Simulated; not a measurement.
# BP (F-43m): modes against uniaxial strain along [110]

Aim: how do the optical modes of BP (F-43m) shift and split under this strain?

Calculated with an electronic-structure code; DFT PBE, scalar-relativistic, plane waves, PAW; PAW set soft_1.

**1. The starting structure**

The structure is cubic, space group F-43m (No. 216). Conventional cell: a = 4.538 Å, b = 4.538 Å, c = 4.538 Å, α = 90.00°, β = 90.00°, γ = 90.00°. B has 4 P at 1.97 Å nearest. Nearest to P lie 4 B at 1.97 Å. Farther neighbours are not listed.

**2. Relaxation**

Harmonic phonons are second derivatives at a point where the forces vanish, and they are wanted at zero stress, so atoms and cell are relaxed first.

Input file input.yaml:

```yaml
crystal:
  lattice:
    - [0.0, 2.269, 2.269]
    - [2.269, 0.0, 2.269]
    - [2.269, 2.269, 0.0]
  atoms:
    - { symbol: B, position: [0.0, 0.0, 0.0] }
    - { symbol: P, position: [0.75, 0.75, 0.75] }
kpoints:
  mp_grid: { grid: [10, 10, 10] }
hamiltonian:
  xc: pbe
  pseudopotentials: { kind: paw, paw: { folder: soft_1 } }
scf:
  occupations: { method: gaussian, width: 0.02 }
output:
  forces: true
  stress: true
  eigenvalues: true
relax:
  adjacent_minimum: "off"
  f_tol: 0.005
  max_steps: 80
  cell: { stress_tol: 0.05 }
```

The run is started by

```console
> dft run input.yaml --threads 4 --pin off --max-ram 10240MiB --backend cpu --events-out ev --progress --plain --runs-dir out
```

Numbers of over 12 decimals in the logs are rounded to 6 here.

Log:

```text
Engine: dft, aarch64-unknown-linux-gnu
Pseudopotentials: kind: paw
Pseudopotential: B, paw, valence charge 3, recommended cutoff 420 eV (normal), soft_1/B.paw
Pseudopotential: P, paw, valence charge 5, recommended cutoff 420 eV (normal), soft_1/P.paw
Functional definition: PBE
  parameter kappa = 0.804
  parameter beta = 0.066725
  exchange = pbe_x(kappa = kappa, mu = beta*pi^2/3)
  correlation = pbe_c(beta = beta)
Crystal: 2 atoms, lattice volume = 23.363 Å³
Basis set: ecut = 420 eV, 459 PW (Γ), exchange–correlation on 48×48×48 points (8 copies of the dense FFT grid, shifted against one another)
Bands: 8, of which v1, the nominal top of the filled ones, is band 4 counted from 1 (3 counted from 0)
Symmetry: 24 space group operations
Space group: F-43m (ITA 216), of the structure as read, at distance tolerance 2.9e-5 Å
k-points: 47 of 1000 (time reversal used)
Non-local potential: B, projectors of the file, l = 0: 2, l = 1: 2, l = 2: 1
Non-local potential: P, projectors of the file, l = 0: 2, l = 1: 2, l = 2: 1
PAW form: soft (Blöchl's): semilocal exchange-correlation on the pseudo side does not see the compensation charge
PAW one-centre angular grid: B, 110 points (default); XC on 64 Gauss nodes
PAW one-centre angular grid: P, 110 points (default); XC on 64 Gauss nodes
Initial density: superposition of atomic densities (chi_scale 0.1, normalization cell, long waves kept (reshape's long-wave potential 0.00 eV rms))
Initial wavefunctions: pseudopotential atomic-orbital guess
Functional: x = pbe(κ = 0.804, μ = 0.219515), c = pbe(β = 0.066725)
SCF iter   1: F=—  HF=-913.156533 eV  |F-HF|=—  |Δ(HF+E_count)|=         —  Δρ=9.14e-2  dr2=2.19e0  ethr=3.10e-3  ⟨swp⟩=6.3  Hψ=3554  notcnv=0
preconditioner: auto → none  [insulator: Δε(μ)=1.935 eV  Ē_g=12.929 eV  σ=0.020 eV  W_gap=1.00  n_scr=0 (ndim 8)  ℏωp=21.7 eV  f_vac=0.000  D(μ)=0.00/eV (n_scr^D=0)  ε∞_Penn≈3.8]
SCF iter   2: F=—  HF=-912.488721 eV  |F-HF|=—  |Δ(HF+E_count)|=   6.68e-1  Δρ=3.03e-2  dr2=1.62e-1  ethr=3.10e-3  ⟨swp⟩=3.0  Hψ=1172  notcnv=0
SCF iter   3: F=—  HF=-912.450750 eV  |F-HF|=—  |Δ(HF+E_count)|=   3.80e-2  Δρ=1.22e-2  dr2=2.22e-2  ethr=2.02e-3  ⟨swp⟩=3.0  Hψ=738  notcnv=0
SCF iter   4: F=—  HF=-912.447429 eV  |F-HF|=—  |Δ(HF+E_count)|=   3.32e-3  Δρ=1.42e-3  dr2=2.27e-4  ethr=2.77e-4  ⟨swp⟩=2.6  Hψ=669  notcnv=0
SCF iter   5: F=—  HF=-912.447502 eV  |F-HF|=—  |Δ(HF+E_count)|=   7.28e-5  Δρ=1.19e-4  dr2=1.85e-6  ethr=2.84e-6  ⟨swp⟩=2.5  Hψ=625  notcnv=0
SCF iter   6: F=—  HF=-912.447502 eV  |F-HF|=—  |Δ(HF+E_count)|=   5.49e-8  Δρ=1.17e-5  dr2=3.90e-8  ethr=1.25e-9  ⟨swp⟩=7.4  Hψ=2306  notcnv=0
SCF iter   7: F=-912.447502 eV  HF=-912.447502 eV  |F-HF|=8.41e-11  |Δ(HF+E_count)|=   6.22e-9  Δρ=1.17e-6  dr2=2.84e-10  ethr=4.88e-10  ⟨swp⟩=2.5  Hψ=1342  notcnv=0
SCF 1 converged in 7 iterations: F = -912.447502 eV  dr2 = 2.84e-10
  greatest PAW one-centre occupation: 0.766 electrons in one spin orbital (limit 2), on the P atom at site 1 (counted from 0), in its partial waves of l = 0
relax step   1: F+E_penalty+E_count = -912.44750164 eV  Δ(F+E_penalty+E_count) = +0.000e0 eV  max|allowed force component| = 3.146e-16 eV/Å  Δτ_max = 0.0000 Å  P = +1.117 GPa  Ω = 23.363 Å³  (7 SCF iters, dr2 threshold 1.00e-7 eV, accepted)
Crystal: 2 atoms, lattice volume = 23.451 Å³
Initial density: handed on by an earlier stage of this run
Initial wavefunctions: those handed on with the density
iter 1 solved again at ethr=1.72e-6 eV; its pass at ethr=3.10e-3 eV (dr2=1.38e-4 eV) is discarded
SCF iter   1: F=—  HF=-912.447947 eV  |F-HF|=—  |Δ(HF+E_count)|=         —  Δρ=6.58e-4  dr2=1.38e-4  ethr=1.72e-6  ⟨swp⟩=1.6  Hψ=3528  notcnv=0
preconditioner: auto → none  [insulator: Δε(μ)=1.244 eV  Ē_g=12.771 eV  σ=0.020 eV  W_gap=1.00  n_scr=0 (ndim 8)  ℏωp=21.7 eV  f_vac=0.000  D(μ)=0.00/eV (n_scr^D=0)  ε∞_Penn≈3.9]
SCF iter   2: F=—  HF=-912.447904 eV  |F-HF|=—  |Δ(HF+E_count)|=   4.35e-5  Δρ=1.55e-4  dr2=6.78e-6  ethr=1.72e-6  ⟨swp⟩=2.2  Hψ=547  notcnv=0
SCF iter   3: F=—  HF=-912.447902 eV  |F-HF|=—  |Δ(HF+E_count)|=   1.70e-6  Δρ=5.45e-5  dr2=8.24e-7  ethr=8.48e-8  ⟨swp⟩=2.0  Hψ=565  notcnv=0
SCF iter   4: F=-912.447902 eV  HF=-912.447902 eV  |F-HF|=1.05e-8  |Δ(HF+E_count)|=   6.10e-8  Δρ=8.84e-6  dr2=1.04e-8  ethr=2.50e-9  ⟨swp⟩=6.7  Hψ=2066  notcnv=0
SCF 2 converged in 4 iterations: F = -912.447902 eV  dr2 = 1.04e-8
  greatest PAW one-centre occupation: 0.765 electrons in one spin orbital (limit 2), on the P atom at site 1 (counted from 0), in its partial waves of l = 0
relax step   2: F+E_penalty+E_count = -912.44790214 eV  Δ(F+E_penalty+E_count) = -4.005e-4 eV  max|allowed force component| = 1.064e-16 eV/Å  Δτ_max = 0.0000 Å  P = +0.497 GPa  Ω = 23.451 Å³  energy of the carried Pulay correction = -3.994e-5 eV  (4 SCF iters, dr2 threshold 2.00e-7 eV, accepted)
Crystal: 2 atoms, lattice volume = 23.521 Å³
iter 1 solved again at ethr=1.11e-6 eV; its pass at ethr=3.10e-3 eV (dr2=8.85e-5 eV) is discarded
SCF iter   1: F=—  HF=-912.448010 eV  |F-HF|=—  |Δ(HF+E_count)|=         —  Δρ=5.27e-4  dr2=8.88e-5  ethr=1.11e-6  ⟨swp⟩=1.6  Hψ=3501  notcnv=0
preconditioner: auto → none  [insulator: Δε(μ)=1.249 eV  Ē_g=12.749 eV  σ=0.020 eV  W_gap=1.00  n_scr=0 (ndim 8)  ℏωp=21.7 eV  f_vac=0.000  D(μ)=0.00/eV (n_scr^D=0)  ε∞_Penn≈3.9]
SCF iter   2: F=—  HF=-912.447982 eV  |F-HF|=—  |Δ(HF+E_count)|=   2.82e-5  Δρ=1.25e-4  dr2=4.48e-6  ethr=1.11e-6  ⟨swp⟩=2.2  Hψ=546  notcnv=0
SCF iter   3: F=—  HF=-912.447981 eV  |F-HF|=—  |Δ(HF+E_count)|=   1.03e-6  Δρ=4.48e-5  dr2=5.55e-7  ethr=5.60e-8  ⟨swp⟩=2.0  Hψ=565  notcnv=0
SCF iter   4: F=-912.447980 eV  HF=-912.447980 eV  |F-HF|=8.38e-9  |Δ(HF+E_count)|=   1.24e-8  Δρ=7.56e-6  dr2=7.69e-9  ethr=2.50e-9  ⟨swp⟩=6.2  Hψ=2008  notcnv=0
SCF 3 converged in 4 iterations: F = -912.447980 eV  dr2 = 7.69e-9
relax step   3: F+E_penalty+E_count = -912.44798050 eV  Δ(F+E_penalty+E_count) = -7.836e-5 eV  max|allowed force component| = 7.401e-17 eV/Å  Δτ_max = 0.0000 Å  P = +0.005 GPa  Ω = 23.521 Å³  energy of the carried Pulay correction = -7.203e-5 eV  (4 SCF iters, dr2 threshold 2.00e-7 eV, accepted)
Initial wavefunctions: pseudopotential atomic-orbital guess (no wavefunctions were taken with the density)
iter 1 solved again at ethr=2.32e-6 eV; its pass at ethr=3.10e-3 eV (dr2=1.85e-4 eV) is discarded
SCF iter   1: F=—  HF=-912.448052 eV  |F-HF|=—  |Δ(HF+E_count)|=         —  Δρ=1.32e-5  dr2=1.25e-8  ethr=2.32e-6  ⟨swp⟩=2.6  Hψ=4645  notcnv=0
eigensolver tolerance schedule: the retry pair's looser diagonalisation over-reported the residual by 14820.29 of it (diagonalisation noise at an unbounded share of the residual, at the tolerance the schedule requests for it); recorded, not acted on — ethr = c·dr2/N_el stays at c = 1.0e-1
preconditioner: auto → none  [insulator: Δε(μ)=1.252 eV  Ē_g=12.749 eV  σ=0.020 eV  W_gap=1.00  n_scr=0 (ndim 8)  ℏωp=21.7 eV  f_vac=0.000  D(μ)=0.00/eV (n_scr^D=0)  ε∞_Penn≈3.9]
SCF iter   2: F=—  HF=-912.448049 eV  |F-HF|=—  |Δ(HF+E_count)|=   2.26e-6  Δρ=6.91e-6  dr2=3.73e-9  ethr=1.56e-10  ⟨swp⟩=3.6  Hψ=746  notcnv=0
SCF iter   3: F=—  HF=-912.448049 eV  |F-HF|=—  |Δ(HF+E_count)|=   7.61e-9  Δρ=2.23e-6  dr2=9.55e-10  ethr=4.66e-11  ⟨swp⟩=2.1  Hψ=551  notcnv=0
SCF iter   4: F=—  HF=-912.448049 eV  |F-HF|=—  |Δ(HF+E_count)|=  3.01e-10  Δρ=3.29e-7  dr2=2.75e-11  ethr=1.19e-11  ⟨swp⟩=2.4  Hψ=579  notcnv=0
SCF iter   5: F=-912.448049 eV  HF=-912.448049 eV  |F-HF|=5.68e-13  |Δ(HF+E_count)|=  4.21e-12  Δρ=6.70e-8  dr2=3.15e-13  ethr=1.00e-12  ⟨swp⟩=6.7  Hψ=1926  notcnv=0
SCF 4 converged in 5 iterations: F = -912.448049 eV  dr2 = 3.15e-13
relax step   4: F+E_penalty+E_count = -912.44804938 eV  Δ(F+E_penalty+E_count) = -6.888e-5 eV  max|allowed force component| = 6.708e-17 eV/Å  Δτ_max = 0.0000 Å  P = +0.010 GPa  Ω = 23.521 Å³  stress off target by 1.00e-2 GPa  SCF on the basis re-selected at this cell (its energy is not comparable with the rows above)  (5 SCF iters)
basis re-selected at this cell: Δ(F+E_penalty+E_count) = -6.888e-5 eV, ΔP = +0.005 GPa vs the last step (what re-selecting the basis moved, of the pressure what is left beyond the Pulay correction that the steps carried, after the strain that the cell walked since its last selection, with what the two solves' SCF thresholds leave and, on support functions, any second-order correction that the steps lacked; it is no m [...]
SCF converged after 5 iterations
Free energy (F): -912.448049 eV
Harris-Foulkes:  -912.448049 eV  (|F-HF|=5.68e-13)
Internal energy: -912.448049 eV  (E = F + TS)
E sigma→0 (E₀):  -912.448049 eV
Fermi energy:    9.778109 eV
--- Per-component energies (eV) ---
  E_band       = 21.495963
  E_kinetic    = 120.319793
  E_local      = -62.056235  (includes V_loc(G=0)·N_el)
  E_nonlocal   = 39.860287
  E_hartree    = 17.239797
  E_xc         = -106.710858
  E_vxc        = -100.939551  (∫ρ·V_xc dr)
  E_paw        = -636.250262  (= ΣΔE_a)
  E_vpaw       = -10.167932  (= ΣTr[D̂ρ^β])
  E_aug_tail   = 0.000006  (compensation charges beyond the density's cutoff)
  E_ewald      = -284.850577
  E_smearing   = -0.000000  (= −TS)
  E_closure    = 0.000000  (closes the sum)
  Σ components = -912.448049   (vs F -912.448049, Δ=0.00e0)
--- Forces (eV/Å), atoms counted from 1 ---
  atom   1  B      0.00000000     0.00000000     0.00000000
  atom   2  P      0.00000000     0.00000000    -0.00000000
  max |Σ_I F_I| component: 1.62e-16 eV/Å
--- Stress (GPa, compression-positive) ---
        0.010050       0.000000       0.000000
        0.000000       0.010050       0.000000
        0.000000       0.000000       0.010050
  P = ⅓ Tr σ = 0.0100 GPa (0.100 kbar)
--- Band table (eV; the first three rows and the last of 47) ---
  k-point 0: bands = ["-6.2442", "9.1520", "9.1520", "9.1520", "12.5464", "12.5464", "12.5464", "16.4194"]
  k-point 1: bands = ["-6.0651", "7.8569", "8.8597", "8.8597", "12.9505", "12.9505", "12.9725", "16.9478"]
  k-point 2: bands = ["-5.5347", "5.5265", "8.3041", "8.3041", "13.1548", "13.6649", "13.6649", "18.1401"]
  k-point 46: bands = ["-1.1861", "1.0575", "3.6631", "3.8334", "13.7537", "14.5434", "17.3400", "17.7830"]
--- Relaxed structure (3 steps of the walk, 3 accepted, 1 SCFs on fresh bases) ---
  F+E_penalty+E_count = -912.44804938 eV   max|allowed force component| = 6.708e-17 eV/Å   (the final SCF, on the basis selected at the relaxed cell)
  cell:  # Å, volume = 23.5213 Å³
    - [0, 2.274105, 2.274105]
    - [2.274105, 0, 2.274105]
    - [2.274105, 2.274105, 0]
  atoms:
    - { symbol: B, position: [0, 0, 0] }
    - { symbol: P, position: [0.750000, 0.750000, 0.750000] }
```

The job ended after 1.4 s (4 threads of Arm Neoverse V2, shared host; peak memory 0.28 GiB; 4.8 s of CPU time).

The steps of the relaxation:

| step | energy less that of the first step (eV) | largest force component (eV/Å) | pressure (GPa) | volume (Å³) |
| --- | --- | --- | --- | --- |
| 1 | 0.0000 | 0.0000 | 1.12 | 23.36 |
| 2 | -0.0004 | 0.0000 | 0.50 | 23.45 |
| 3 | -0.0005 | 0.0000 | 0.01 | 23.52 |
| 4* | -0.0005 | 0.0000 | 0.01 | 23.52 |

Relaxation steps marked * repeat the geometry before them on a plane-wave basis chosen anew for their cell, so energy and pressure can jump there.

Forces are held to the 24 operations that the run works with; a distortion that breaks them can't arise in this run.

| conventional cell, symmetrised | before | after | change |
| --- | --- | --- | --- |
| a (Å) | 4.538 | 4.548 | +0.2 % |
| b (Å) | 4.538 | 4.548 | +0.2 % |
| c (Å) | 4.538 | 4.548 | +0.2 % |
| volume (Å³/atom) | 11.68 | 11.76 | +0.7 % |

Final coordinates:

```xyz
2
Lattice="0.0000 2.2741 2.2741 2.2741 0.0000 2.2741 2.2741 2.2741 0.0000" Properties=species:S:1:pos:R:3 pbc="T T T"
B     0.0000    0.0000    0.0000
P     3.4112    3.4112    3.4112
```

This step gave:

| Property | Result |
| --- | --- |
| pressure | 0.01005 GPa |
| gap on the k-mesh | 1.252 eV |
| volume per atom | 11.76 Å³ |

In this step the volume went from 11.68 to 11.76 Å³/atom.

**3. Tight relaxation**

Phonons need small forces and stress, so the relaxation is finished with tight tolerances on 12×12×12 k points.

input.yaml, the sections that differ from step 2:

```yaml
crystal:
  lattice:
    - [0.0, 2.2741054671, 2.2741054671]
    - [2.2741054671, 0.0, 2.2741054671]
    - [2.2741054671, 2.2741054671, 0.0]
  atoms:
    - { symbol: B, position: [0.0, 0.0, 0.0] }
    - { symbol: P, position: [0.75, 0.75, 0.75] }
kpoints:
  mp_grid: { grid: [12, 12, 12] }
scf:
  occupations: { method: fixed }
relax:
  adjacent_minimum: "off"
  f_tol: 0.001
  max_steps: 60
  cell: { stress_tol: 0.01 }
# hamiltonian, output: as in step 2
```

Log:

```text
[...]
Crystal: 2 atoms, lattice volume = 23.521 Å³
Basis set: ecut = 420 eV, 459 PW (Γ), exchange–correlation on 48×48×48 points (8 copies of the dense FFT grid, shifted against one another)
Bands: 8, of which v1, the nominal top of the filled ones, is band 4 counted from 1 (3 counted from 0)
Symmetry: 24 space group operations
[...]
k-points: 72 of 1728 (time reversal used)
[...]
P = ⅓ Tr σ = 0.0079 GPa (0.079 kbar)
--- Band table (eV; the first three rows and the last of 72) ---
[...]
--- Relaxed structure (1 steps of the walk, 1 accepted, 1 SCFs on fresh bases) ---
[...]
cell:  # Å, volume = 23.5213 Å³
    - [0.0, 2.2741054671, 2.2741054671]
    - [2.2741054671, 0.0, 2.2741054671]
    - [2.2741054671, 2.2741054671, 0.0]
  atoms:
    - { symbol: B, position: [0.0, 0.0, 0.0] }
    - { symbol: P, position: [0.75, 0.75, 0.75] }
[key lines of the parts left out:]
SCF converged after 5 iterations
Free energy (F): -912.448315 eV
Fermi energy:    9.151896 eV
```

The job ended after 1.1 s (4 threads; peak memory 0.28 GiB; 3.7 s of CPU time).

Little changed from the start: no atom moved by 0.005 Å and no cell edge by 0.1 %.

Numbers from this step:

| Quantity | Value |
| --- | --- |
| pressure | 0.007948 GPa |
| gap on the k-mesh | 1.249 eV |

The forces vanish by symmetry and the pressure is 0.008 GPa, within the tolerances set. The cell now holds 11.76 Å³/atom.

[end of part 1 of 3]

[Logs are printed without paths, hosts, clocks, repeated set-up lines and the standing remarks that a program may print on its own settings, such as how far it seeks lower states.]

[Hosts, paths, dates, database ids (printed as entryN), source tags and the programs' standing remarks are cut or masked in the printed files.]
